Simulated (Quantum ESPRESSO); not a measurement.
# NaI (Fm-3m): potentials for phonons

Wanted: the same phonon run on NaI (Fm-3m) at several levels.

Method: DFT LDA, scalar-relativistic, plane waves, PseudoDojo norm-conserving pseudopotentials, in Quantum ESPRESSO 7.5.

Most raw output is cut from this account.

### 1. Set-up

The structure is cubic, space group Fm-3m (No. 225). Conventional cell: a = 6.473 Å, b = 6.473 Å, c = 6.473 Å, α = 90.00°, β = 90.00°, γ = 90.00°. Nearest to Na lie 6 I at 3.24 Å. Nearest to I lie 6 Na at 3.24 Å. Farther neighbours and most contacts between anions are not listed.

As a file:

```cif
data_structure
_symmetry_space_group_name_H-M 'P 1'
_symmetry_Int_Tables_number 1
_cell_length_a 4.5770
_cell_length_b 4.5770
_cell_length_c 4.5770
_cell_angle_alpha 60.000
_cell_angle_beta 60.000
_cell_angle_gamma 60.000
_cell_volume 67.80
loop_
_atom_site_label
_atom_site_type_symbol
_atom_site_fract_x
_atom_site_fract_y
_atom_site_fract_z
_atom_site_occupancy
Na1 Na 0.00000 0.00000 0.00000 1
I2 I 0.50000 0.50000 0.50000 1
```

### 2. A first look

Before anything dear is run, a loose run with smearing shows whether this is a metal and how far the cell is from rest.

Input file probe.in:

```
 &control
    calculation='scf',
    prefix='x',
    outdir='./tmp',
    pseudo_dir='./pseudo',
    tprnfor=.true.,
    tstress=.true.,
    verbosity='high',
 /
 &system
    ibrav=0,
    nat=2,
    ntyp=2,
    ecutwfc=88.0,
    occupations='smearing',
    smearing='gaussian',
    degauss=0.01,
 /
 &electrons
    conv_thr=1.0d-07,
    mixing_beta=0.7,
    electron_maxstep=100,
 /
ATOMIC_SPECIES
 Na     22.9898  Na.upf
 I     126.9045  I.upf
CELL_PARAMETERS angstrom
    -3.236400000    0.000000000    3.236400000
     0.000000000    3.236400000    3.236400000
    -3.236400000    3.236400000    0.000000000
ATOMIC_POSITIONS crystal
 Na     0.000000000   0.000000000   0.000000000
 I      0.500000000   0.500000000   0.500000000
K_POINTS automatic
 6 6 6 0 0 0
```

Command:

```bash
> OMP_NUM_THREADS=1 mpirun -n 4 pw.x -nk 4 -in probe.in > probe.out
```

Run time: 7.2 s. Hardware: 4 MPI ranks of Intel Xeon at 2.70GHz, shared host; 23 s of CPU time.

Read from the output:

```yaml
volume_per_atom: 33.90 Å³
pressure: -1.629 GPa
gap_on_the_k_mesh: 3.329 eV
```

A gap of 3.3 eV opens on this mesh, so the crystal is taken as an insulator; the start stands at -1.6 GPa.

### 3. Relaxing the cell and atoms

The harmonic expansion starts where the forces on the atoms vanish, and stress shifts the frequencies, so cell and atoms are relaxed with tight thresholds.

Input file relax.in:

```
 &control
    calculation='vc-relax',
    prefix='x',
    outdir='./tmp',
    pseudo_dir='./pseudo',
    tprnfor=.true.,
    tstress=.true.,
    forc_conv_thr=2.0d-05,
    etot_conv_thr=1.0d-07,
    nstep=40,
 /
 &system
    ibrav=0,
    nat=2,
    ntyp=2,
    ecutwfc=88.0,
    occupations='fixed',
    nbnd=10,
 /
 &electrons
    conv_thr=1.0d-11,
    mixing_beta=0.7,
    electron_maxstep=100,
 /
 &ions
 /
 &cell
    press_conv_thr=0.2,
 /
ATOMIC_SPECIES
 Na     22.9898  Na.upf
 I     126.9045  I.upf
CELL_PARAMETERS angstrom
    -3.236400000    0.000000000    3.236400000
     0.000000000    3.236400000    3.236400000
    -3.236400000    3.236400000    0.000000000
ATOMIC_POSITIONS crystal
 Na     0.000000000   0.000000000   0.000000000
 I      0.500000000   0.500000000   0.500000000
K_POINTS automatic
 8 8 8 0 0 0
```

Command:

```bash
> OMP_NUM_THREADS=1 mpirun -n 4 pw.x -nk 4 -in relax.in > relax.out
```

Run time: 1.7 min. Hardware: 4 MPI ranks; 6.9 min of CPU time.

Relaxation path:

```tsv
step	energy less that of the first step (eV)	largest force (eV/Å)	pressure (GPa)	volume (Å³)
1	0.0000	0.0000	-1.62	67.80
2	-0.0055	0.0000	-1.51	67.24
3	-0.0129	0.0000	-1.35	66.41
4	-0.0222	0.0000	-1.07	65.17
5	-0.0318	0.0000	-0.60	63.35
6	-0.0356	0.0000	0.08	61.16
7	-0.0356	0.0000	-0.01	61.41
8	-0.0356	0.0000	0.00	61.40
9	-0.0354	0.0000	0.00	61.40
```

```tsv
conventional cell, symmetrised	before	after	change
a (Å)	6.473	6.262	-3.3 %
b (Å)	6.473	6.262	-3.3 %
c (Å)	6.473	6.262	-3.3 %
volume (Å³/atom)	33.90	30.70	-9.4 %
```

Final coordinates:

```xyz
2
Lattice="-3.1311 0.0000 3.1311 0.0000 3.1311 3.1311 -3.1311 3.1311 0.0000" Properties=species:S:1:pos:R:3 pbc="T T T"
Na    0.0000    0.0000    0.0000
I    -3.1311    3.1311    3.1311
```

The last row of the table of steps is pw.x's closing run on a basis chosen anew for the final cell, so its energy can jump.

This step gave:

```yaml
volume_per_atom: 30.70 Å³
pressure: 0.001 GPa
gap_on_the_k_mesh: 3.612 eV
```

The volume changes by -9.4 % from the cell with which this run began.

### 4. Ground state

The response is built on this ground state, so it is converged far tighter than an energy would need. With a gap, occupations are fixed, which also allows the response to an electric field.

Input file scf.in:

```
 &control
    calculation='scf',
    prefix='x',
    outdir='./tmp',
    pseudo_dir='./pseudo',
    tprnfor=.true.,
    tstress=.true.,
 /
 &system
    ibrav=0,
    nat=2,
    ntyp=2,
    ecutwfc=88.0,
    occupations='fixed',
    nbnd=10,
 /
 &electrons
    conv_thr=1.0d-12,
    mixing_beta=0.7,
    electron_maxstep=100,
 /
ATOMIC_SPECIES
 Na     22.9898  Na.upf
 I     126.9045  I.upf
CELL_PARAMETERS angstrom
    -3.131149700    0.000000000    3.131149700
     0.000000000    3.131149700    3.131149700
    -3.131149700    3.131149700    0.000000000
ATOMIC_POSITIONS crystal
 Na     0.000000000   0.000000000   0.000000000
 I      0.500000000   0.500000000   0.500000000
K_POINTS automatic
 8 8 8 0 0 0
```

Command:

```bash
> OMP_NUM_THREADS=1 mpirun -n 4 pw.x -nk 4 -in scf.in > scf.out
```

Elapsed: 14 s, on 4 MPI ranks.

The cell stands at 0.001 GPa, close enough for phonons.

### 5. Zone-centre response

At q = 0 one unit cell holds all displacements; symmetry groups them into irreducible representations that are solved one by one. The response to a field gives ε∞ and the Born charges, which polar modes need.

Input file ph.in:

```
phonons
 &inputph
    prefix='x',
    outdir='./tmp',
    fildyn='g.dyn',
    tr2_ph=1.0d-18,
    epsil=.true.,
 /
0.000000000000 0.000000000000 0.000000000000
```

Command:

```bash
> OMP_NUM_THREADS=1 mpirun -n 4 ph.x -nk 4 -in ph.in > ph.out
```

Run time: 3.7 min. Hardware: 4 MPI ranks.

This step gave:

```yaml
miss_of_the_charge_sum_rule: 0.002020 e
largest_acoustic_frequency_at_the_zone_centre_before_the_sum_rule: 3.58 cm⁻¹
highest_optical_zone_centre_mode_no_lo_to_term: 130.6 cm⁻¹
lowest_optical_zone_centre_mode: 130.6 cm⁻¹
mean_high_frequency_dielectric_constant: 3.643
largest_born_charge_in_size_third_of_the_trace: 1.169 e
```

Born charge (rows field, columns displacement), before the sum rule (e), principal values of the symmetric part by kind of site:

```tsv
atom	atoms with these values	low	middle	high	mean
Na1	1	1.17	1.17	1.17	1.17
I2	1	-1.17	-1.17	-1.17	-1.17
```

In full for I2:

```
-1.17  0.00  0.00
 0.00 -1.17  0.00
 0.00  0.00 -1.17
```

High-frequency dielectric tensor:

```
3.64 0.00 0.00
0.00 3.64 0.00
0.00 0.00 3.64
```

The acoustic modes at Γ come out as far as 3.6 cm⁻¹ from zero, where they should vanish, a small numerical error; the Born charges miss their sum rule by 0.0020 e, which is good.

### 6. Modes with the sum rule

A rigid shift of the crystal must cost nothing, but grids and finite bases break this; the acoustic sum rule is imposed before the matrix is diagonalised again. With Born charges the intensities follow, and the static dielectric tensor.

Input file dynmat.in:

```
 &input
    fildyn='g.dyn',
    asr='simple',
    fileig='dynmat.eig',
    lperm=.true.,
 /
```

Command:

```bash
> dynmat.x -in dynmat.in > dynmat.out
```

It took 0.71 s on 1 thread.

This step gave:

| Property | Result |
| --- | --- |
| highest optical zone-centre mode (no LO-TO term) | 130.3 cm⁻¹ |
| lowest optical zone-centre mode | 130.3 cm⁻¹ |
| mean static dielectric constant | 6.951 |

Unit eigenvectors of the mass-weighted matrix after the sum rule; no LO-TO term. Modes at Γ, with each element's share of the kinetic energy:

```tsv
mode	frequency (cm⁻¹)	symmetry	Na %	I %
1	0.0	acoustic	15	85
2	0.0	acoustic	15	85
3	0.0	acoustic	15	85
4	130.3	T1u	85	15
5	130.3	T1u	85	15
6	130.3	T1u	85	15
```

Displacements in mode 5 (130.3 cm⁻¹), the largest set to 1:
```
Na1  0.00  1.00  0.00
I2   0.00 -0.18  0.00
```

Degenerate modes summed, no LO-TO term. Infrared lines, with heights relative to the strongest:

```tsv
position (cm⁻¹)	lines merged	label	IR intensity, relative
130	3	T1u	100
```

Static dielectric tensor (ions relaxed, fixed cell):

```
6.95 0.00 0.00
0.00 6.95 0.00
0.00 0.00 6.95
```

The rule moves no optical mode by more than 0.3 cm⁻¹.

### 7. Modes along a direction of q (1 0 0)

A longitudinal polar mode sets up a macroscopic field that stiffens it; the term hangs on the direction from which q goes to zero.

Input file dynmat.in:

```
 &input
    fildyn='g.dyn',
    asr='simple',
    fileig='dynmat.eig',
    q(1)=1.0,
    q(2)=0.0,
    q(3)=0.0,
 /
```

Command:

```bash
> dynmat.x -in dynmat.in > dynmat.out
```

The job ended after 0.67 s (1 thread).

Numbers from this step:

```yaml
highest_mode_moved_by_the_lo_to_term: 180.0 cm⁻¹
```

Zone-centre frequencies as printed; negative means imaginary. Modes:

```tsv
mode	frequency (cm⁻¹)
1	0
2	0
3	0
4	130.3
5	130.3
6	180
```

The field moves one mode, from 130 to 180 cm⁻¹; the others stay.

### 8. Relaxing the cell and atoms, LDA, JTH PAW

Each level has its own equilibrium cell, and frequencies belong to that cell.

The potential files change with the level, under the same file names as before.

This step: DFT LDA, scalar-relativistic, plane waves, JTH PAW pseudopotentials (Quantum ESPRESSO 7.5).

relax.in, as its differences from that of step 3:

```diff
@@ -15,3 +15,4 @@
     ntyp=2,
-    ecutwfc=88.0,
+    ecutwfc=50.0,
+    ecutrho=250.0,
     occupations='fixed',
@@ -33,5 +34,5 @@
 CELL_PARAMETERS angstrom
-    -3.236400000    0.000000000    3.236400000
-     0.000000000    3.236400000    3.236400000
-    -3.236400000    3.236400000    0.000000000
+    -3.131149700    0.000000000    3.131149700
+     0.000000000    3.131149700    3.131149700
+    -3.131149700    3.131149700    0.000000000
 ATOMIC_POSITIONS crystal
```

Command:

```bash
> OMP_NUM_THREADS=1 mpirun -n 4 pw.x -nk 4 -in relax.in > relax.out
```

The job ended after 33 s (4 MPI ranks).

Relaxation path:

```tsv
step	energy less that of the first step (eV)	largest force (eV/Å)	pressure (GPa)	volume (Å³)
1	0.0000	0.0000	-0.42	61.40
2	-0.0003	0.0000	-0.38	61.26
3	-0.0008	0.0000	-0.31	61.06
4	-0.0012	0.0000	-0.20	60.77
5	-0.0016	0.0000	-0.04	60.32
6	-0.0016	0.0000	0.00	60.21
7	-0.0016	0.0000	0.00	60.21
8	0.0023	0.0000	-0.01	60.21
```

```tsv
conventional cell, symmetrised	before	after	change
a (Å)	6.262	6.222	-0.6 %
b (Å)	6.262	6.222	-0.6 %
c (Å)	6.262	6.222	-0.6 %
volume (Å³/atom)	30.70	30.11	-1.9 %
```

Final coordinates:

```cif
data_structure
_symmetry_space_group_name_H-M 'P 1'
_symmetry_Int_Tables_number 1
_cell_length_a 4.3995
_cell_length_b 4.3995
_cell_length_c 4.3995
_cell_angle_alpha 60.000
_cell_angle_beta 60.000
_cell_angle_gamma 60.000
_cell_volume 60.21
loop_
_atom_site_label
_atom_site_type_symbol
_atom_site_fract_x
_atom_site_fract_y
_atom_site_fract_z
_atom_site_occupancy
Na1 Na 0.00000 0.00000 0.00000 1
I2 I 0.50000 0.50000 0.50000 1
```

Read from the output:

```
volume per atom   : 30.11 Å³
pressure          : -0.005 GPa
gap on the k-mesh : 3.671 eV
```

The volume changes by -1.9 % from the cell with which this run began.

### 9. Ground state, LDA, JTH PAW

scf.in, as its differences from that of step 4:

```diff
@@ -12,3 +12,4 @@
     ntyp=2,
-    ecutwfc=88.0,
+    ecutwfc=50.0,
+    ecutrho=250.0,
     occupations='fixed',
@@ -25,5 +26,5 @@
 CELL_PARAMETERS angstrom
-    -3.131149700    0.000000000    3.131149700
-     0.000000000    3.131149700    3.131149700
-    -3.131149700    3.131149700    0.000000000
+    -3.110900098    0.000000000    3.110900098
+     0.000000000    3.110900098    3.110900098
+    -3.110900098    3.110900098    0.000000000
 ATOMIC_POSITIONS crystal
```

Command:

```bash
> OMP_NUM_THREADS=1 mpirun -n 4 pw.x -nk 4 -in scf.in > scf.out
```

Run time: 5.9 s. Hardware: 4 MPI ranks.

### 10. Zone-centre response, LDA, JTH PAW

It starts from a fresh copy of the ground state of step 9.

ph.in is that of step 5.

Command:

```bash
> OMP_NUM_THREADS=1 mpirun -n 4 ph.x -nk 4 -in ph.in > ph.out
```

Run time: 75 s. Hardware: 4 MPI ranks.

This step gave:

```yaml
miss_of_the_charge_sum_rule: 0.02499 e
largest_acoustic_frequency_at_the_zone_centre_before_the_sum_rule: 1.27 cm⁻¹
highest_optical_zone_centre_mode_no_lo_to_term: 138.2 cm⁻¹
lowest_optical_zone_centre_mode: 138.2 cm⁻¹
mean_high_frequency_dielectric_constant: 3.668
largest_born_charge_in_size_third_of_the_trace: 1.181 e
```

Born charge (rows field, columns displacement), before the sum rule (e), principal values of the symmetric part by kind of site:

```tsv
atom	atoms with these values	low	middle	high	mean
Na1	1	1.18	1.18	1.18	1.18
I2	1	-1.16	-1.16	-1.16	-1.16
```

In full for Na1:

```
1.18 0.00 0.00
0.00 1.18 0.00
0.00 0.00 1.18
```

The acoustic modes at Γ come out as far as 1.3 cm⁻¹ from zero, where they should vanish, a small numerical error; the Born charges miss their sum rule by 0.025 e, which is fair.

### 11. Modes with the sum rule, LDA, JTH PAW

Input file dynmat.in:

```
 &input
    fildyn='g.dyn',
    asr='simple',
    fileig='dynmat.eig',
    lperm=.true.,
 /
```

Command:

```bash
> dynmat.x -in dynmat.in > dynmat.out
```

Wall time 0.63 s (1 thread).

Read from the output:

- mean static dielectric constant: 6.669

Unit eigenvectors of the mass-weighted matrix after the sum rule; no LO-TO term. The modes at Γ (shares of kinetic energy by element, %):

```tsv
mode	frequency (cm⁻¹)	symmetry	Na %	I %
1	0.0	acoustic	15	85
2	0.0	acoustic	15	85
3	0.0	acoustic	15	85
4	138.2	T1u	85	15
5	138.2	T1u	85	15
6	138.2	T1u	85	15
```

With LDA and JTH PAW the highest optical mode lies at 138 cm⁻¹, +6.0 % from the first level, in a cell 1.9 % smaller.

### 12. The ladder

Simple sum rule. Levels:

```tsv
functional	potentials	ecutwfc (Ry)	k mesh	volume (Å³/atom)	pressure (GPa)	gap (eV)	optical mode 1 (cm⁻¹)	optical mode 2 (cm⁻¹)	optical mode 3 (cm⁻¹)	mean ε∞	CPU time (s)
LDA	PseudoDojo norm-conserving	88	8x8x8	30.7	0	3.612	130.3	130.3	130.3	3.643	930.8
LDA	JTH PAW	50	8x8x8	30.11	-0.01	3.671	138.2	138.2	138.2	3.668	319.6
```

### 13. Summary of results

| Item | Value |
| --- | --- |
| space group after relaxation | Fm-3m |
| volume per atom | 30.7 Å³ |
| gap on the k-mesh | 3.61 eV |
| highest optical zone-centre mode (no LO-TO term) | 130.3 cm⁻¹ |
| highest mode moved by the LO-TO term | 180.0 cm⁻¹ |
| mean high-frequency dielectric constant | 3.64 |
| largest Born charge in size (third of the trace) | 1.17 e |
| mean static dielectric constant | 6.95 |
| imaginary optical modes at the zone centre, first level (no q mesh in this session) | none |
| highest listed optical mode, LDA with PseudoDojo NC | 130.3 cm⁻¹ |
| highest listed optical mode, LDA with JTH PAW | 138.2 cm⁻¹ |

In words: Counted from their means, the levels span 1.9 % in volume and 5.8 % in the highest listed mode, with one functional throughout. Left out of this account: PBE+D3(BJ) with GBRV ultrasoft, since it is gradient-corrected and no frozen-mode check or second program bears its response out; PBE with PseudoDojo NC, since it is gradient-corrected and no frozen-mode check or second program bears its response out; Wu-Cohen GGA with GBRV ultrasoft, since it is gradient-corrected and no frozen-mode check or second program bears its response out; vdW-DF-cx with GBRV ultrasoft, since it is gradient-corrected and no frozen-mode check or second program bears its response out. What is said of the levels holds for those shown. At the LDA level the optical modes of NaI (Fm-3m) at the zone centre (no LO-TO term) lie at 130 cm⁻¹. Along the directions run, the highest mode that the macroscopic field moves lies at 180 cm⁻¹. Lattice motion raises the mean dielectric constant from 3.643 to 6.951. The Born charge of I is -1.169 e against a formal charge of -1, somewhat above it. The Lyddane-Sachs-Teller relation holds: (ωLO/ωTO)² is 1.91 and ε₀/ε∞ is 1.91. These are harmonic frequencies at zero temperature: anharmonic shifts and linewidths and thermal expansion are left out. Spin-orbit coupling is left out, which can matter for the heavy elements here.

[Host names and launcher messages were left out of these logs when they were recorded.]

[Logs are printed without paths, hosts, clocks, repeated set-up lines and the standing remarks that a program may print on its own settings, such as how far it seeks lower states.]

[Hosts, paths, dates, database ids (printed as entryN), source tags and the programs' standing remarks are cut or masked in the printed files.]
